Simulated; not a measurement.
# YAl3 with a Al vacancy: spectral function in the small cell's zone, part 3 of 3

Aim: the bands of YAl3 with a Al vacancy unfolded onto the small cell's zone, to see what the defect does to them.

DFT, r2SCAN, plane-wave PAW, default files, scalar-relativistic.

So far. Step 2 (The host crystal): At the Fermi level the DOS is 1.19 states/eV a cell, and on the broadened curves Al 3p holds 47 % of the total there.

### 4. Effective bands (continued)

The intensity has structure finer than the step of the table below, so its rows give means over 1 eV, whole bins alone (the curve runs from -24.6 to 1.38 eV). Peaks (eV: height): Y L-beta2 -1.5: 100.0; Al K-beta -22.7: 13.9, -1.7: 99.9; Al K-beta, E along x -22.7: 13.6, -1.7: 98.2; Al K-beta, E along y -22.7: 13.6, -1.7: 98.2; Al K-beta, E along z -22.7: 14.4, -1.7: 103.

Shapes are the site's partial DOS without matrix elements, which overweights lines from ligand s bands. The intensity by emission energy less the core level's binding energy, zero at the Fermi level; means over each step; values in % of the unpolarised maximum:

```
emission energy less the core level's binding energy (eV)  Y L-beta2  Al K-beta  Al K-beta, E along x  Al K-beta, E along y  Al K-beta, E along z  Al L2,3
                                                      -24      0.368      0.681                 0.670                 0.670                 0.702  0.00290
                                                      -23      0.550       7.82                  7.68                  7.68                  8.10     3.95
                                                      -22      0.497       2.16                  2.12                  2.12                  2.24   0.0644
                                                      -21      0.432      0.357                 0.352                 0.352                 0.367  0.00183
                                                      -20      0.452      0.206                 0.204                 0.204                 0.210  0.00144
                                                      -19      0.500      0.173                 0.172                 0.172                 0.174  0.00145
                                                      -18      0.565      0.170                 0.169                 0.169                 0.170  0.00162
                                                      -17      0.648      0.182                 0.182                 0.182                 0.182  0.00188
                                                      -16      0.755      0.205                 0.206                 0.206                 0.204  0.00227
                                                      -15      0.892      0.241                 0.242                 0.242                 0.240  0.00282
                                                      -14       1.08      0.294                 0.295                 0.295                 0.291  0.00367
                                                      -13       1.33      0.374                 0.376                 0.376                 0.370  0.00503
                                                      -12       1.69      0.505                 0.508                 0.508                 0.499  0.00753
                                                      -11       2.26      0.762                 0.767                 0.767                 0.749   0.0136
                                                      -10       3.31       1.71                  1.73                  1.73                  1.67     2.42
                                                       -9       5.62       7.48                  7.57                  7.57                  7.30     24.4
                                                       -8       10.8       18.2                  18.2                  18.2                  18.1     41.4
                                                       -7       18.7       24.3                  24.7                  24.7                  23.5     41.0
                                                       -6       27.5       28.8                  29.4                  29.4                  27.5     43.5
                                                       -5       40.6       34.7                  36.0                  36.0                  32.0     76.2
                                                       -4       50.3       34.8                  35.1                  35.1                  34.3     46.3
                                                       -3       64.2       55.9                  56.3                  56.3                  55.0     31.5
                                                       -2       90.5       91.1                  90.8                  90.8                  91.7     19.5
                                                       -1       90.8       65.0                  61.9                  61.9                  70.7     12.4
                                                        0       52.7       25.2                  22.8                  22.8                  27.2     6.27
```

Sums over each group's atoms; left-over states aren't shared out by site. Site centres, by row:

| group | element | shell | occupied states | centre of occupied part (eV) | centre up to the window's top (eV) |
| --- | --- | --- | --- | --- | --- |
| Y | Y | 5s | 3.08 | -6.393 | -3.872 |
| Y | Y | 4p | 46.38 | -22.76 | -22.76 |
| Y | Y | 4d | 21.71 | -2.567 | -0.8502 |
| Al | Al | 3s | 19.93 | -5.514 | -3.911 |
| Al | Al | 3p | 47.78 | -3.822 | -2.471 |

Window up to 2.9 eV. Shell moments, by row:

| element | shell | occupied states an atom | centre of occupied part (eV) | rms width of occupied part (eV) | centre up to the window's top (eV) | rms width up to the window's top (eV) |
| --- | --- | --- | --- | --- | --- | --- |
| Al | 3s | 0.8664 | -5.514 | 2.877 | -3.911 | 3.933 |
| Al | 3p | 2.077 | -3.822 | 3.902 | -2.471 | 4.119 |
| Y | 5s | 0.385 | -6.393 | 2.846 | -3.872 | 4.587 |
| Y | 4p | 5.798 | -22.76 | 0.08227 | -22.76 | 0.08227 |
| Y | 5p* | 0.2634 | -3.647 | 2.392 | -0.4491 | 3.178 |
| Y | 4d | 2.714 | -2.567 | 2.025 | -0.8502 | 2.667 |

Table of broadened DOS, unweighted empty DOS by E, zero at the Fermi level; read off at these points:

```csv
E (eV),"broadened DOS, unweighted empty DOS (states/eV/cell)"
-0.93,1.3e-4
-0.82,8.8e-4
-0.72,0.00495
-0.62,0.0228
-0.53,0.0862
-0.33,0.693
-0.23,1.49
-0.12,2.70
-0.03,4.17
0.07,5.66
0.17,6.93
0.28,7.93
0.38,8.71
0.47,9.32
0.57,9.84
0.78,10.9
0.88,11.5
0.97,12.2
1.07,12.9
1.18,13.7
1.27,14.6
1.38,15.3
1.48,15.8
1.57,16.0
1.68,16.1
1.88,16.4
1.98,16.5
2.08,16.3
2.17,15.8
2.27,15.1
```

Recipe: projected DOS times atomic cross section and asymmetry factor (linear light, 0° from the polarisation), occupied states only, Fermi edge at 300 K, a Lorentzian width of 0.05 eV growing by 0 eV per eV of binding energy, and a resolution of 0.35 eV. Curves are cut 10 eV under the photon energy, above any shell that the free atom's threshold puts out of reach, or at the lower edge of the window: 11.2 eV at 21.2 eV, 24.6 eV at 100 eV, 24.6 eV at 1486.7 eV, 24.6 eV at 5414.7 eV and 24.6 eV at 9251.7 eV. A star in tables and legends marks shells that hold the states left over by the projection (0.6 % of the filled ones), a stand-in for orbitals that the files don't project on. Matrix elements of the solid and inelastic losses aren't modelled, nor non-dipole terms, which matter above 3 keV.

How the area divides among the shells (%):

| shell | 21.2 eV | 100 eV | 1486.7 eV | 5414.7 eV | 9251.7 eV |
| --- | --- | --- | --- | --- | --- |
| Al 3s | 5.6 | 28.1 | 6.9 | 7.2 | 8.1 |
| Al 3p | 1.5 | 43.4 | 1.2 | 0.3 | 0.2 |
| Y 5s | 0.2 | 1.1 | 0.6 | 1.3 | 2.1 |
| Y 4p | 0.0 | 23.8 | 84.8 | 89.4 | 88.5 |
| Y 4d | 92.3 | 3.5 | 6.3 | 1.6 | 0.9 |

States with weight above 0.08 nearest the zero at Γ of the zone, within the window kept, -9.0 to 3.2 eV (levels that the program groups as degenerate share a row):

```
E (eV)  weight, total
 -1.73           0.33
 -1.69           0.41
 -1.56           0.69
 -1.18           0.80
 -1.04           0.56
 -0.05           0.10
  1.56           0.17
  1.99           0.66
  2.05           1.82
  2.09           0.69
```

States with weight above 0.08 nearest the zero at X of the zone, within the window kept, -9.0 to 3.2 eV (levels that the program groups as degenerate share a row):

```
E (eV)  weight, total
 -1.56           0.65
 -1.18           0.30
 -1.04           0.18
 -0.05           0.09
  0.48           0.50
  1.26           0.32
  1.26           0.23
  1.37           0.50
  1.44           0.48
  1.56           0.71
```

States with weight above 0.08 nearest the zero at M of the zone, within the window kept, -9.0 to 3.2 eV (levels that the program groups as degenerate share a row):

| E (eV) | weight, total |
| --- | --- |
| -4.15 | 1.00 |
| -0.48 | 1.97 |
| 1.26 | 0.25 |
| 1.45 | 0.71 |
| 1.81 | 0.30 |
| 1.97 | 0.15 |
| 2.09 | 0.15 |
| 2.63 | 0.24 |
| 2.64 | 0.19 |
| 2.71 | 0.12 |

States with weight above 0.08 nearest the zero at R of the zone, within the window kept, -9.0 to 3.2 eV (levels that the program groups as degenerate share a row):

```
E (eV)  weight, total
 -5.12           0.61
 -4.92           1.86
 -4.06           0.96
 -3.50           0.19
 -2.37           1.00
 -2.24           1.74
 -2.14           0.09
 -1.18           0.09
  1.99           0.33
  2.19           0.57
```

The largest force component on a free atom is 0.037 eV/Å, a little over the usual target of 0.03 eV/Å. At the Fermi level the DOS is 11.03 states/eV a cell, and on the broadened curves Al 3p holds 48 % of the total there.

### 5. What came out

```json
{
  "least gap of the main run, on its meshes and path": "under 0.05 eV or none",
  "weight of the stored levels near the edges (6 eV each way at most) held by levels of under half a state": "40 %, in 22.1 levels a point",
  "strongest listed peak within 13 eV of the zero, at 1486.7 eV": "1.6 eV binding, mostly Y 4d",
  "strongest listed peak within 13 eV of the zero, at 21.2 eV": "1.6 eV binding, mostly Y 4d",
  "Y 4d centre of the filled part": "-2.57 eV (2.7 states an atom)"
}
```

What this shows: In YAl3 with a Al vacancy, 34 % of the unfolded weight of the stored levels near the edges (6 eV each way at most) lies in levels of weight 0.8 or more, which follow one band of the small cell, and 40 % in levels under 0.5 (counting the strongest levels, 40 or so a point); close or degenerate levels can share a band's weight without a visible splitting, and the cell has no clear gap on its mesh. At 21.2 eV the valence spectrum has its highest listed peaks within 10.8 eV at 0.7 eV (Y 4d), 1.6 eV (Y 4d), 4.0 eV (Y 4d) and 4.8 eV (Y 4d). At 1486.7 eV the valence spectrum has its highest listed peaks within 13 eV at 0.6 eV (Y 4d), 1.6 eV (Y 4d), 2.8 eV (mixed, Y 4d leading), 4.0 eV (Al 3s) and 4.8 eV (Al 3s), and the deeper Y 4p line at 22.8 eV is higher still (without the spin–orbit splitting that a measurement shows). The shell named is the one with most of the intensity, cross sections included, not always the one with most states there. The structure comes from a computed Materials Project entry, not from a measurement. Point labels of the unfolded spectra are those of the small cell's ideal zone; band tables of other cells use their own zones, and a strained cell shifts the points a little. One cell of 31 atoms and one direction of each star were sampled; over many such cells the split levels would merge into broadened bands.

Wall times of the underlying runs (r2SCAN, cutoff 500 eV), all on 4 threads of Arm Neoverse V2, shared host:

| run | formula | atoms | k-mesh | dense mesh | wall time |
| --- | --- | --- | --- | --- | --- |
| SCF, bands and DOS | YAl3 | 4 | 10×10×10 | 14×14×14 | 7.1 s |
| relaxation of atoms | Y8Al23 | 31 | 4×4×4 | – | 63 s |
| SCF, states at listed k-points and DOS | Y8Al23 | 31 | 4×4×4 | – | 2.1 min |

[Logs are printed without paths, hosts, clocks, repeated set-up lines and the standing remarks that a program may print on its own settings, such as how far it seeks lower states.]

[Hosts, paths, dates, database ids (printed as entryN), source tags and the programs' standing remarks are cut or masked in the printed files.]

[Maps of the electrostatic potential energy from the program leave out the sawtooth potential of an applied field or a dipole correction, so their vacuum need not be flat; work functions include it.]
